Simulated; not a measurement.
## Second-order optical response of Te2W (model structure)

Aim: the second-order susceptibility of Te2W (model structure), which has no centre of inversion. The structure is a model built here, which may or may not match a known phase.

Program: an electronic-structure code. Level of theory: DFT, PBE, plane-wave PAW, default files, scalar-relativistic, independent-particle optical response without local fields. Results are calculated unless marked as measured.

### Step 1. Set-up

The cell holds 3 atoms: 1 W and 2 Te. Its edges and angles: a = 3.620 Å, b = 3.620 Å, c = 31.080 Å, α = 90.0°, β = 90.0°, γ = 120.0°. All Mo replaced by W in a single layer of Te2Mo. Vacuum lies along c. The height across the vacuum is the one that the program set for its solve, not the one typed.

### Step 2. Relaxation

Spectra hang on bond lengths, so the cell is first brought to its minimum.

This step: DFT, PBE, plane-wave PAW, default files, scalar-relativistic, relaxation.

input.yaml

```yaml
crystal:
  lattice:
    - [3.61984601, 0.0, 0.0]
    - [-1.80992301, 3.13487861, 0.0]
    - [0.0, 0.0, 19.579974]
  atoms:
    - { symbol: W, position: [0.66666667, 0.33333333, 0.5] }
    - { symbol: Te, position: [0.0, 0.0, 0.59295001] }
    - { symbol: Te, position: [0.0, 0.0, 0.40704999] }
  periodic: [true, true, false]
kpoints:
  mp_grid: { grid: [9, 9, 1] }
scf:
  occupations: { method: fermi_dirac, width: 0.05 }
hamiltonian:
  xc: pbe
  pseudopotentials: { kind: paw }
output:
  forces: true
  stress: true
relax:
  f_tol: 0.02
  max_steps: 50
  cell: {}
```

Run with:

```
dft run input.yaml --threads 4 --pin off --max-ram 8192MiB --backend cpu --events-out ev --progress --plain --runs-dir out
```

Numbers of over 12 decimals in the logs are rounded to 6 here.

What it wrote:

```text
[...]
cell:  # Å, volume = 340.7989 Å³
    - [3.558315, 2.8376819495417877e-9, 0]
    - [-1.779158, 3.081591, 0]
    - [0, 0, 31.079835]
  atoms:
    - { symbol: W, position: [0.666667, 0.333333, 0.314995] }
    - { symbol: Te, position: [-8.631744805675922e-17, 6.167905696954367e-17, 0.373343] }
    - { symbol: Te, position: [-8.638391137533067e-17, 6.167905696960488e-17, 0.256646] }
[key lines of the parts left out:]
SCF converged after 7 iterations
Free energy (F): -24344.933555 eV
Fermi energy:    -4.149693 eV
P = ½ c Tr σ = 0.0029 N/m
```

It took 18 s on 4 threads of Intel Xeon Platinum 8488C (Sapphire Rapids), shared host; peak memory 0.72 GiB; 50 s of CPU time.

With the open boundary the program solves in a cell lengthened to 31.1 Å along the normal; volumes below are of that cell.

Relaxation path:

| step | energy less that of the first step (eV) | largest force component (eV/Å) | volume (Å³) |
| --- | --- | --- | --- |
| 1 | 0.0000 | 0.4058 | 352.69 |
| 2 | 0.0485 | 1.1527 | 340.49 |
| 3 | -0.0289 | 0.0769 | 345.90 |
| 4 | -0.0334 | 0.0203 | 339.68 |
| 5 | -0.0335 | 0.0048 | 340.80 |
| 6* | -0.0330 | 0.0049 | 340.80 |

Relaxation steps marked * repeat the geometry before them on a plane-wave basis chosen anew for their cell, so energy and pressure can jump there. Relaxation step 2 was tried and not accepted.

The run keeps the 12 symmetry operations that it works with, so distortions that break them were not tested.

| cell as run | before | after | change |
| --- | --- | --- | --- |
| a (Å) | 3.620 | 3.558 | -1.7 % |
| b (Å) | 3.620 | 3.558 | -1.7 % |

The relaxed structure:

```xyz
3
Lattice="3.5583 0.0000 0.0000 -1.7792 3.0816 0.0000 0.0000 0.0000 31.0798" Properties=species:S:1:pos:R:3
W     1.7792    1.0272    9.7900
Te    0.0000    0.0000   11.6034
Te    0.0000    0.0000    7.9765
```

The relaxation ends with a largest force component of 0.0049 eV/Å.

### Step 3. Ground state and bands

The self-consistent density comes first; it also tells whether there is a gap, which decides the occupations and the need for a Drude term.

This step: DFT, PBE, plane-wave PAW, default files, scalar-relativistic, ground state.

input.yaml

```yaml
crystal:
  lattice:
    - [3.5583152759, 2.8e-09, 0.0]
    - [-1.7791576404, 3.0815914222, 0.0]
    - [0.0, 0.0, 18.63]
  atoms:
    - { symbol: W, position: [0.6666666667, 0.3333333333, 0.5] }
    - { symbol: Te, position: [0.0, 0.0, 0.5973407265] }
    - { symbol: Te, position: [0.0, 0.0, 0.4026592735] }
kpoints:
  mp_grid: { grid: [9, 9, 1] }
  band_path:
    path:
      - [0.0, 0.0, 0.0]
      - [0.5, 0.0, 0.0]
      - [0.33333333, 0.33333333, 0.0]
      - [0.0, 0.0, 0.0]
    npoints: 20
scf:
  occupations: { method: fermi_dirac, width: 0.05 }
  n_extra_bands: 7
hamiltonian:
  xc: pbe
  pseudopotentials: { kind: paw }
output:
  forces: true
  stress: true
  populations: true
  write_bands: true
```

What it wrote:

```text
[...]
Crystal: 3 atoms, lattice volume = 204.283 Å³
Basis set: ecut = 420 eV, 3957 PW (Γ), exchange–correlation on 48×48×250 points (8 copies of the dense FFT grid, shifted against one another)
Bands: 30, of which v1, the nominal top of the filled ones, is band 23 counted from 1 (22 counted from 0)
[...]
k-points: 12 of 81 (time reversal used)
[...]
SCF 1 converged in 7 iterations: F = -24344.933558 eV  dr2 = 6.70e-8
[...]
SCF converged after 7 iterations
Free energy (F): -24344.933558 eV
[...]
Fermi energy:    2.286498 eV
[...]
```

Run time: 4.1 s. Hardware: 4 threads; peak memory 0.67 GiB; 15 s of CPU time.

This step gave:

```
free energy                  : -24344.9336 eV
Fermi energy                 : 2.286 eV
gap by band count            : 1.061 eV
electrons                    : 46
symmetry operations          : 12
gap on the path              : 1.061 eV
least direct gap on the path : 1.061 eV
```

There is a gap, 1.06 eV on the path.

### Step 4. Spectrum

With the density converged, the vertical transitions are summed over the zone.

This step: DFT, PBE, plane-wave PAW, default files, scalar-relativistic, independent-particle optical response without local fields.

input.yaml, the sections that differ from step 3:

```yaml
kpoints:
  mp_grid: { grid: [9, 9, 1] }
scf:
  occupations: { method: fixed }
output:
  optics:
    e_range: [0, 15]
    de: 0.05
    sigma: 0.1
    nscf_kmesh: { grid: [15, 15, 1] }
    bands: { spectra_wanted_up_to: 15 }
# crystal, hamiltonian: as in step 3
```

What it wrote:

```text
[...]
Crystal: 3 atoms, lattice volume = 204.283 Å³
Basis set: ecut = 420 eV, 3957 PW (Γ)
Bands: 28, of which v1, the nominal top of the filled ones, is band 23 counted from 1 (22 counted from 0)
Symmetry: 12 space group operations
[...]
k-points: 12 of 81 (time reversal used)
[...]
SCF iter   1: F=—  HF=-24344.926060 eV  |F-HF|=—  |Δ(HF+E_count)|=         —  Δρ=2.72e-3  dr2=7.06e-3  ethr=1.77e-3  ⟨swp⟩=5.9  Hψ=1306  notcnv=0  defer=34
[...]
SCF iter  10: F=-24344.933638 eV  HF=-24344.933638 eV  |F-HF|=0.00e0  |Δ(HF+E_count)|=  5.82e-11  Δρ=3.79e-8  dr2=2.40e-12  ethr=1.00e-12  ⟨swp⟩=11.7  Hψ=1516  notcnv=0
SCF 1 converged in 10 iterations: F = -24344.933638 eV  dr2 = 2.40e-12
[...]
NSCF: frozen V_eff on 27 k-points
[...]
output.optics: what the bands over the 71 summed would add to eps1, eps2 and the energy-loss function is held between a lower and an upper bound (10 Lanczos steps). eps1, eps2 and their loss function (loss_summed_bands) are given on every row as the summed bands alone make them. Along an axis, on a row where the two bounds hold the loss function to about 1 % of the greater of itself and 0.5 % of |1/eps|, its cell (loss_completed) is given, with the completed eps1 and eps2 that it is formed of (a cell that is left empty reads nan in the table and null in the record). The two bounds hold it so along every axis on all 301 rows up to 15.000 eV. [rest of the remark cut]
SCF converged after 10 iterations
Free energy (F): -24344.933638 eV
[...]
Internal energy: -24344.933638 eV  (E = F + TS)
E sigma→0 (E₀):  -24344.933638 eV
Fermi energy:    1.756099 eV
[...]
--- Band table (eV; the first three rows and the last of 12) ---
  k-point 0: bands = [... 19 lower, -0.0616, 0.8430, 0.8430, 1.2457, 4.7872, 4.7872, 5.0527, 5.0527, ... 1 higher]
  k-point 1: bands = [... 19 lower, 0.0811, 0.5976, 0.8338, 1.2185, 4.2074, 4.2697, 4.7230, 4.9840, ... 1 higher]
  k-point 2: bands = [... 19 lower, 0.0829, 0.4577, 0.4691, 0.9715, 3.4115, 4.0584, 4.0974, 5.3361, ... 1 higher]
  k-point 11: bands = [... 19 lower, -1.4394, -1.4218, -0.1329, 1.7561, 2.8169, 3.8326, 4.5705, 5.9785, ... 1 higher]
```

Run time: 25 s. Hardware: 4 threads; peak memory 1.4 GiB; 96 s of CPU time.

This step gave:

| Quantity | Value |
| --- | --- |
| static polarisability along x | 10.24 Å |
| onset (0.5 % absorbance, or the direct gap if higher) | 1.061 eV |
| strongest absorbance peak | 3.697 eV |
| peak absorbance | 24.01 % |
| least direct gap on the mesh | 1.061 eV |
| bands summed | 71 |
| spectra valid up to | 21.15 eV |
| program's estimate of the k-sum error in Im epsilon | 0.13 % |
| electrons in the f-sum | 28.08 |

Absorbance of the free sheet, E ∥ x or y against photon energy; read off at these points:

photon energy (eV), absorbance of the free sheet, E ∥ x or y (%) and a bar:
```
    0.750        0.0 
    1.000        0.8 #
    1.250        3.8 #####
    1.500        3.7 #####
    1.750        5.3 #######
    2.000       16.6 #####################
    2.250       13.7 #################
    2.500       12.1 ###############
    2.750        8.1 ##########
    3.000       17.0 #####################
    3.250       21.9 ###########################
    3.500       22.0 ############################
    3.700       24.0 ##############################
    3.750       23.4 #############################
    4.000       22.4 ############################
    4.250       16.9 #####################
    4.500       14.5 ##################
    4.750       16.9 #####################
    5.000       14.9 ###################
    5.250       21.2 ##########################
    5.350       23.6 #############################
    5.500       19.7 #########################
    5.750       11.3 ##############
    6.000        7.1 #########
    6.250        7.4 #########
    6.500        8.9 ###########
    6.750       10.8 ##############
    7.000        9.5 ############
    7.250        8.3 ##########
    7.500        8.7 ###########
    7.750        9.9 ############
    8.000       12.3 ###############
    8.250       16.5 #####################
    8.500       17.1 #####################
    8.550       17.9 ######################
    8.750       15.0 ###################
    9.000       16.4 ####################
    9.250       14.1 ##################
    9.500       12.1 ###############
    9.750       11.9 ###############
   10.000       10.0 ############
   10.250        8.5 ###########
   10.500        7.6 #########
   10.750        9.3 ############
   11.000        9.3 ############
   11.250        6.6 ########
   11.500        6.2 ########
   11.750        6.2 ########
   12.000        7.6 ##########
   12.250        6.7 ########
   12.500        6.7 ########
   12.750        5.8 #######
   13.000        6.4 ########
   13.250        6.0 #######
   13.500        6.2 ########
   13.750        4.7 ######
   14.000        4.2 #####
   14.250        4.5 ######
   14.500        4.4 ######
   14.750        4.1 #####
   15.000        4.9 ######
```

The most distinct maxima of the absorbance of the free sheet, E ∥ x or y lie at 2.00, 3.70, 5.35 and 8.55 eV, the highest at 3.7 eV. 

### Step 5. Second-order susceptibility

The static χ(2) follows from first-order wave functions by the 2n+1 theorem, local fields included.

This step: DFT, PBE, plane-wave PAW, default files, scalar-relativistic, static second-order response by perturbation theory.

input.yaml, the sections that differ from step 4:

```yaml
crystal:
  lattice:
    - [3.5583152759, 2.8e-09, 0.0]
    - [-1.7791576404, 3.0815914222, 0.0]
    - [0.0, 0.0, 18.63]
  atoms:
    - { symbol: W, position: [0.6666666667, 0.3333333333, 0.5] }
    - { symbol: Te, position: [0.0, 0.0, 0.5973407265] }
    - { symbol: Te, position: [0.0, 0.0, 0.4026592735] }
  periodic: [true, true, false]
dielectric:
  raman: true
# kpoints, scf, hamiltonian: as in step 4
# output: removed
```

What it wrote:

```text
[...]
Crystal: 3 atoms, lattice volume = 340.514 Å³
Basis set: ecut = 420 eV, 6565 PW (Γ), exchange–correlation on 48×48×432 points (8 copies of the dense FFT grid, shifted against one another)
Bands: 28, of which v1, the nominal top of the filled ones, is band 23 counted from 1 (22 counted from 0)
[...]
k-points: 25 of 81 (irreducible under 2 space group operations, time reversal used)
[...]
SCF 1 converged in 10 iterations: F = -24344.933555 eV  dr2 = 1.80e-11
[...]
DFPT response loops at Γ: preconditioner auto → none (the input reference at scf.mixing.eps_inf says where Resta's filter doesn't serve); β = 0.50; Broyden in place of MSR1
[...]
Bands: 24, of which v1, the nominal top of the filled ones, is band 23 counted from 1 (22 counted from 0)
k-points: 136
[...]
SCF 1 converged in 6 iterations: F = -24344.920706 eV  dr2 = 5.66e-11
[...]
SCF converged after 10 iterations
Free energy (F): -24344.933555 eV
[...]
Fermi energy:    -4.680469 eV
[...]
ε∞ (high-frequency dielectric tensor):
[...]
α∞ (the layer's polarisability for a field applied outside it; Å, Gaussian; ε∞ is over the cell's 31.054 Å):
[...]
solved inside a basis spanned on kpoints, on 16×16×2 k-points transformed towards the longest dipole: ε∞ is read to err by 1.6e-2, Z* by 1.7e-2 e (field_mesh: kpoints solves on kpoints); Z* is corrected for what the basis lacks
[...]
```

The job ended after 13 min (4 threads; peak memory 3.2 GiB).

This step gave:

```
largest chi(2) component at low energy : 19.25 nm pm/V
```

Static second-order susceptibility; symmetry ties some of these components together, cell value times cell height. Chi2, by row:

| component | χ(2) (nm·pm/V) |
| --- | --- |
| xxy | 19.25 |
| yyy | -19.25 |

### Step 6. Summary of results

```yaml
gap_on_the_path: 1.06 eV
least_direct_gap_on_the_path: 1.06 eV
static_polarisability_along_x: 10.2 Å
onset_0p5_absorbance_or_the_direct_gap_if_higher: 1.06 eV
strongest_absorbance_peak: 3.70 eV
peak_absorbance: 24.0 %
largest_chi_2_component_at_low_energy_second_order_susceptibility: 19.2 nm pm/V
```

What this shows: The largest component at low energy is 19.2 nm pm/V. In the base spectrum excitons and phonon-assisted transitions are missing, and so are local fields; PBE gaps are as a rule too small, which pulls the onset down and the polarisability up. In the base run ε includes the program's bounded estimate of what the bands above those summed add. Spin-orbit coupling is left out although heavy atoms are present. In the base run the cell is 18.6 Å high, and the in-plane polarisability is (ε − 1) times that height over 4π; a run in another cell uses its own height.

[Logs are printed without paths, hosts, clocks, repeated set-up lines and the standing remarks that a program may print on its own settings, such as how far it seeks lower states.]

[Hosts, paths, dates, database ids (printed as entryN), source tags and the programs' standing remarks are cut or masked in the printed files.]
